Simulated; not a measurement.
# G0W0 on several functionals: GeSe (Pnma)

How much of the starting functional survives in the G0W0 gap of GeSe (Pnma)?

Main program and level: unnamed code; G0W0 on several functionals, plane waves, PAW.

The database entry behind the starting cell differs from later determinations by our own check (about 0.3 % short), so it need not match the best structure at ambient conditions.

### Step 1. Set-up

It takes space group Pnma (No. 62, orthorhombic). The conventional cell has a = 10.790 Å, b = 3.820 Å, c = 4.380 Å, α = 90.00°, β = 90.00°, γ = 90.00°. Nearest to Ge lie 3 Se at 2.54 to 2.58 Å. Nearest to Se lie 3 Ge at 2.54 to 2.58 Å. Farther neighbours and most contacts between anions are not listed.

Coordinates:

```cif
data_structure
_symmetry_space_group_name_H-M 'Pnma'
_symmetry_Int_Tables_number 62
_cell_length_a 10.7900
_cell_length_b 3.8200
_cell_length_c 4.3800
_cell_angle_alpha 90.000
_cell_angle_beta 90.000
_cell_angle_gamma 90.000
_cell_volume 180.53
loop_
_atom_site_label
_atom_site_type_symbol
_atom_site_symmetry_multiplicity
_atom_site_Wyckoff_symbol
_atom_site_fract_x
_atom_site_fract_y
_atom_site_fract_z
_atom_site_occupancy
Ge1 Ge 4 c 0.12100 0.75000 0.89400 1
Se1 Se 4 c 0.85200 0.75000 0.49700 1
```

The cell and positions come from the Crystallography Open Database and are kept as given unless a step says otherwise. The default PAW set here is soft_2. Its files were made with PBE.

### Step 2. G0W0 on PBEsol

G0W0 replaces the xc potential by the self-energy, built once from these orbitals. Only a window of levels is corrected, while the sums run over the empty bands that the input names.

This step: G0W0 on PBEsol, plane waves, PAW.

File input.yaml:

```yaml
crystal:
  lattice:
    - [10.79, 0.0, 0.0]
    - [0.0, 3.82, 0.0]
    - [0.0, 0.0, 4.38]
  atoms:
    - { symbol: Ge, position: [0.121, 0.75, 0.894] }
    - { symbol: Ge, position: [0.621, 0.75, 0.606] }
    - { symbol: Ge, position: [0.379, 0.25, 0.394] }
    - { symbol: Ge, position: [0.879, 0.25, 0.106] }
    - { symbol: Se, position: [0.852, 0.75, 0.497] }
    - { symbol: Se, position: [0.352, 0.75, 0.003] }
    - { symbol: Se, position: [0.648, 0.25, 0.997] }
    - { symbol: Se, position: [0.148, 0.25, 0.503] }
kpoints:
  mp_grid: { grid: [2, 4, 4] }
hamiltonian:
  xc: pbesol
scf:
  occupations: { method: fixed }
gw:
  n_empty_bands: 1073
  ecut_chi: 190.0
  qp_bands: [v2, c2]
  qp_kpoints: band_edges
  screening: { model: contour_deformation }
```

On the command line:

```sh
> dft run input.yaml --threads 3 --pin off --max-ram 92160MiB --backend cuda --events-out ev --progress --plain --runs-dir out --devices 1 --max-vram 13GiB  # rebuilt from the run's record
```

Numbers of over 12 decimals in the logs are rounded to 6 here.

Log:

```text
GPUs: using 1 of 1 available (devices: 1).
Engine: dft, x86_64-unknown-linux-gnu
Pseudopotentials: kind: paw
Pseudopotential: Ge, paw, valence charge 14, recommended cutoff 420 eV (normal), Ge.paw
Pseudopotential: Se, paw, valence charge 16, recommended cutoff 420 eV (normal), Se.paw
Functional definition: PBEsol
  exchange = pbesol_x
  correlation = pbesol_c
device memory: the entry about to start is reckoned to put 3.3 GiB on a device that reports 34.1 GiB free (of which the cap on the GPU budget leaves the run 13.0 GiB)
GPU FFT provider: cuFFT
GPU libraries: cuBLAS 13.8.2, cuFFT 12.4.0, cuSOLVER 12.3.4
Crystal: 8 atoms, lattice volume = 180.534 Å³
Basis set: ecut = 420 eV, 3547 PW (Γ)
Bands: 72, of which v1, the nominal top of the filled ones, is band 60 counted from 1 (59 counted from 0)
Symmetry: 8 space group operations
Space group: Pnma (ITA 62), of the structure as read, at distance tolerance 5.7e-5 Å
k-points: 18 of 32
Non-local potential: Ge, projectors of the file, l = 0: 2, l = 1: 2, l = 2: 3, l = 3: 1
Non-local potential: Se, projectors of the file, l = 0: 2, l = 1: 2, l = 2: 3, l = 3: 1
PAW form: soft (Blöchl's): semilocal exchange-correlation on the pseudo side does not see the compensation charge
PAW frozen core: Ge, regenerated for the run's functional, and the local potential with it (the file was generated under x = pbe(κ = 0.804, μ = 0.219515), c = pbe(β = 0.066725))
PAW frozen core: Se, regenerated for the run's functional, and the local potential with it (the file was generated under x = pbe(κ = 0.804, μ = 0.219515), c = pbe(β = 0.066725))
PAW one-centre angular grid: Ge, 590 points (default); XC on 64 Gauss nodes
PAW one-centre angular grid: Se, 590 points (default); XC on 64 Gauss nodes
Initial density: superposition of atomic densities (neutral atoms: chi_scale 0, normalization atom), corrected by the library's trained network
Initial wavefunctions: pseudopotential atomic-orbital guess
GPU buffer pool allocated for 60750 grid points (all kernels)
GPU transforms: local potential and band sums: pruned to the plane-wave sphere, on 75×25×30
Functional: x = pbesol(κ = 0.804, μ = 0.123457), c = pbesol(β = 0.046)
SCF iter   1: F=—  HF=-38712.678703 eV  |F-HF|=—  |Δ(HF+E_count)|=         —  Δρ=2.68e-3  dr2=1.92e-2  ethr=1.77e-3  ⟨swp⟩=4.8  Hψ=3900  notcnv=0  defer=170
preconditioner: auto → Resta (q_TF=auto, 2.549 Å⁻¹)  ε∞=2.8  [insulator: Δε(μ)=0.650 eV  Ē_g=18.657 eV  n_scr=56 (ndim 8)  ℏωp=24.7 eV  f_vac=0.000  ε∞_Penn≈2.8]
SCF iter   2: F=—  HF=-38712.670879 eV  |F-HF|=—  |Δ(HF+E_count)|=   7.82e-3  Δρ=1.17e-3  dr2=2.35e-3  ethr=1.60e-5  ⟨swp⟩=3.0  Hψ=2618  notcnv=0  defer=174
SCF iter   3: F=—  HF=-38712.670882 eV  |F-HF|=—  |Δ(HF+E_count)|=   3.72e-6  Δρ=5.19e-4  dr2=4.26e-4  ethr=1.96e-6  ⟨swp⟩=2.0  Hψ=1433  notcnv=0  defer=174
SCF iter   4: F=—  HF=-38712.670934 eV  |F-HF|=—  |Δ(HF+E_count)|=   5.13e-5  Δρ=6.44e-5  dr2=7.43e-6  ethr=3.55e-7  ⟨swp⟩=2.0  Hψ=1554  notcnv=0  defer=103
SCF iter   5: F=—  HF=-38712.670937 eV  |F-HF|=—  |Δ(HF+E_count)|=   3.32e-6  Δρ=2.08e-5  dr2=5.35e-7  ethr=6.19e-9  ⟨swp⟩=2.0  Hψ=1914  notcnv=0  defer=102
SCF iter   6: F=—  HF=-38712.670938 eV  |F-HF|=—  |Δ(HF+E_count)|=   5.78e-7  Δρ=1.03e-5  dr2=1.77e-7  ethr=8.33e-11  ⟨swp⟩=8.4  Hψ=4860  notcnv=0
SCF iter   7: F=-38712.670937 eV  HF=-38712.670937 eV  |F-HF|=4.37e-11  |Δ(HF+E_count)|=   9.22e-8  Δρ=1.43e-6  dr2=3.16e-9  ethr=8.33e-11  ⟨swp⟩=3.0  Hψ=3044  notcnv=0
SCF 1 converged in 7 iterations: F = -38712.670937 eV  dr2 = 3.16e-9
  greatest PAW one-centre occupation: 1.000 electrons in one spin orbital (limit 2), on the Se atom at site 7 (counted from 0), in its partial waves of l = 2
device memory: the entry about to start is reckoned to put 4.1 GiB (of the 4.2 GiB reckoned in all, the device holds 0.1 GiB already) on a device that reports 29.3 GiB free (of which the cap on the GPU budget leaves the run 12.9 GiB)
NSCF: frozen V_eff on 18 k-points
the band table was solved once the SCF had ended and its energy, with any forces and stress, was formed, with the checks that follow a solve (4731 applications of the Hamiltonian). They found nothing against the state; the energy, forces and stress were not computed again (output.eigenvalues in the input reference)
device memory: the entry about to start is reckoned to put 8.0 GiB on a device that reports 29.3 GiB free (of which the cap on the GPU budget leaves the run 13.0 GiB)
NSCF: frozen V_eff on 18 k-points
G₀W₀ screening: q 1/18
[... further progress lines ...]
SCF converged after 7 iterations
Free energy (F): -38712.670937 eV
Harris-Foulkes:  -38712.670937 eV  (|F-HF|=4.37e-11)
Internal energy: -38712.670937 eV  (E = F + TS)
E sigma→0 (E₀):  -38712.670937 eV
Fermi energy:    8.662057 eV
--- Per-component energies (eV) ---
  E_band       = -2068.633701
  E_kinetic    = 912.951175
  E_local      = -18650.735946  (includes V_loc(G=0)·N_el)
  E_nonlocal   = -706.141471
  E_hartree    = 8686.336809
  E_xc         = -712.614660
  E_vxc        = -649.765750  (∫ρ·V_xc dr)
  E_paw        = -15369.260854  (= ΣΔE_a)
  E_vpaw       = -347.611485  (= ΣTr[D̂ρ^β])
  E_aug_tail   = -0.001235  (compensation charges beyond the density's cutoff)
  E_ewald      = -12880.910302
  E_core_change = 7.705547  (= ΣΔE_core)
  E_smearing   = -0.000000  (= −TS)
  E_closure    = -0.000000  (closes the sum)
  Σ components = -38712.670937   (vs F -38712.670937, Δ=0.00e0)
--- Band table (eV; the first three rows and the last of 18) ---
  k-point 0: bands = [... 56 lower, 7.4336, 7.6429, 7.9244, 8.6621, 9.3435, 11.3431, 11.4259, 11.4780, ... 8 higher]
  k-point 1: bands = [... 56 lower, 7.3856, 7.7351, 8.4163, 8.5307, 9.7443, 10.2209, 10.8106, 11.1374, ... 8 higher]
  k-point 2: bands = [... 56 lower, 7.7198, 7.7198, 8.3481, 8.3481, 10.0584, 10.0584, 10.8104, 10.8104, ... 8 higher]
  k-point 17: bands = [... 56 lower, 7.2527, 7.2527, 7.2527, 7.2527, 11.2561, 11.2561, 11.2561, 11.2561, ... 8 higher]
--- G₀W₀: contour deformation, 8 samples at zero and on the imaginary axis and 1 off it, 32 q-points, 1073 empty bands' worth ---
  eigenvalues of the whole cell's RPA ε∞ on this k-mesh (on a slab, of 1 + 4πα/V) = 13.5667, 14.5535, 23.2537; static W/v taken at q = 0 is 0.061667
  bands read: the sum over 1133 bands ends inside a degenerate multiplet in 14 slots, whose members it reads at an even weight; the widest, k=15: bands 1133 to 1136 (counted from 1) at 1/4 each
  gw.qp_kpoints: band_edges: 11 of 18 stored k-points solved, in 1 pass; an edge of the gap read off the rows below is read off those points alone
    valence top: of the k-points left out ik 10 came nearest to being solved in a further pass, in band 60 (counted from 1, as in the quasiparticle table): it holds the edge there only if its correction is more favourable than any solved in that band by at least 0.461 eV; those differ by 0.124 eV
    conduction bottom: of the k-points left out ik 5 came nearest to being solved in a further pass, in band 62 (counted from 1, as in the quasiparticle table): it holds the edge there only if its correction is more favourable than any solved in that band by at least 1.084 eV; those differ by 0.060 eV
    ik  band        ε_KS         Σx   Σc(E_QP)       V_xc       Z   E_QP_lin       E_QP  E_QP is
     0    59      7.9244   -16.2406     1.2905   -14.4311  0.7433     7.3991     7.4055  root
     0    60      8.6621   -16.4209     0.7946   -15.1456  0.7533     8.1774     8.1814  root
     0    61      9.3435    -8.6778    -3.5892   -12.2594  0.7714     9.3359     9.3359  root
     0    62     11.3431    -7.8878    -4.1572   -12.0352  0.7627    11.3333    11.3333  root
     1    59      8.4163   -16.6229     0.8763   -15.2642  0.7519     7.9298     7.9340  root
     1    60      8.5307   -16.3376     0.6703   -15.2078  0.7531     8.0678     8.0712  root
     1    61      9.7443    -8.7069    -3.7358   -12.4569  0.7695     9.7584     9.7584  root
     1    62     10.2209    -9.4739    -3.8045   -13.3098  0.7693    10.2524    10.2524  root
     2    59      8.3481   -15.6384     0.4000   -14.8358  0.7568     7.9429     7.9455  root
     2    60      8.3481   -15.6384     0.4000   -14.8358  0.7568     7.9429     7.9455  root
     2    61     10.0584    -9.9770    -3.5562   -13.5095  0.7678    10.0346    10.0346  root
     2    62     10.0584    -9.9770    -3.5562   -13.5095  0.7678    10.0346    10.0346  root
     3    59      7.9772   -15.8479     1.0185   -14.3296  0.7475     7.4720     7.4776  root
     3    60      8.1815   -16.1648     0.7602   -14.9202  0.7517     7.6929     7.6971  root
     3    61      9.7911    -8.6755    -3.8182   -12.5164  0.7697     9.8139     9.8139  root
     3    62      9.8606    -8.8260    -3.6865   -12.5200  0.7698     9.8681     9.8681  root
     4    59      7.7071   -15.9479     1.1526   -14.2913  0.7438     7.1974     7.2032  root
     4    60      8.0631   -16.0175     0.9313   -14.5960  0.7496     7.5681     7.5729  root
     4    61      9.7092    -9.4140    -3.7045   -13.1453  0.7709     9.7360     9.7359  root
     4    62     10.3560    -8.6285    -3.9000   -12.5491  0.7654    10.3765    10.3765  root
     6    59      7.5257   -16.1284     1.1299   -14.5013  0.7446     7.0228     7.0285  root
     6    60      7.5257   -16.1284     1.1299   -14.5013  0.7446     7.0228     7.0285  root
     6    61      9.8310    -8.3438    -3.6934   -12.0324  0.7714     9.8262     9.8262  root
     6    62      9.8310    -8.3438    -3.6934   -12.0324  0.7714     9.8262     9.8262  root
[...]
12    59      8.2563   -16.4349     0.9298   -15.0053  0.7510     7.7520     7.7567  root
    12    60      8.2563   -16.4349     0.9298   -15.0053  0.7510     7.7520     7.7567  root
    12    61     10.2414    -9.2136    -3.7943   -13.0160  0.7657    10.2495    10.2495  root
    12    62     10.2414    -9.2136    -3.7943   -13.0160  0.7657    10.2495    10.2495  root
    15    59      7.1311   -15.5132     1.1656   -13.8607  0.7407     6.6381     6.6443  root
    15    60      7.1311   -15.5132     1.1656   -13.8607  0.7407     6.6381     6.6443  root
    15    61     10.1868    -9.3735    -3.7810   -13.1591  0.7669    10.1915    10.1915  root
    15    62     10.1868    -9.3735    -3.7810   -13.1591  0.7669    10.1915    10.1915  root
```

The job ended after 4 min (1 × NVIDIA H100 80GB HBM3 (shared by 6 runs) with 3 threads of AMD EPYC 7R13 (Zen 3), shared host; peak memory 5.8 GiB; 8.8 min of CPU time).

The column dr2 measures how far the density is from self-consistency, as an energy; F and HF (Harris–Foulkes) agree once it is small.

Numbers from this step:

| Quantity | Value |
| --- | --- |
| bands summed | 1133 |
| RPA ε∞ on this mesh (eigenvalues) | 13.57, 14.55, 23.25 |
| plane waves in the screening matrix | 1077 |
| q-points in the mesh | 32 |
| G0W0 gap on the mesh | 1.155 eV |
| k of the valence top | 0, 0, 0 |
| k of the conduction bottom | 0, 0, 0 |
| starting gap on the mesh | 0.6815 eV |
| Z at the valence top | 0.7533 |
| Z at the conduction bottom | 0.7714 |
| least direct G0W0 gap on the computed points | 1.155 eV |

The gap on the mesh goes from 0.68 eV to 1.15 eV, a correction of +0.47 eV. Between the two edge states, bare exchange in place of the xc potential would open the gap by 4.86 eV, and correlation takes back 4.38 eV.

(Part 1 of 2 ends here.)

[Paths, hosts, dates, memory and timing lines, banners, echoed tables and standing remarks are left out of the program output.]

[Logs are printed without paths, hosts, clocks, repeated set-up lines and the standing remarks that a program may print on its own settings, such as how far it seeks lower states.]

[Runs of the session that timed out or met a known fault of the program may be left out.]

[Cells called generated may have been cut or substituted from an entry of the Crystallography Open Database or the Materials Project.]

[Hosts, paths, dates, database ids (printed as entryN), source tags and the programs' standing remarks are cut or masked in the printed files.]
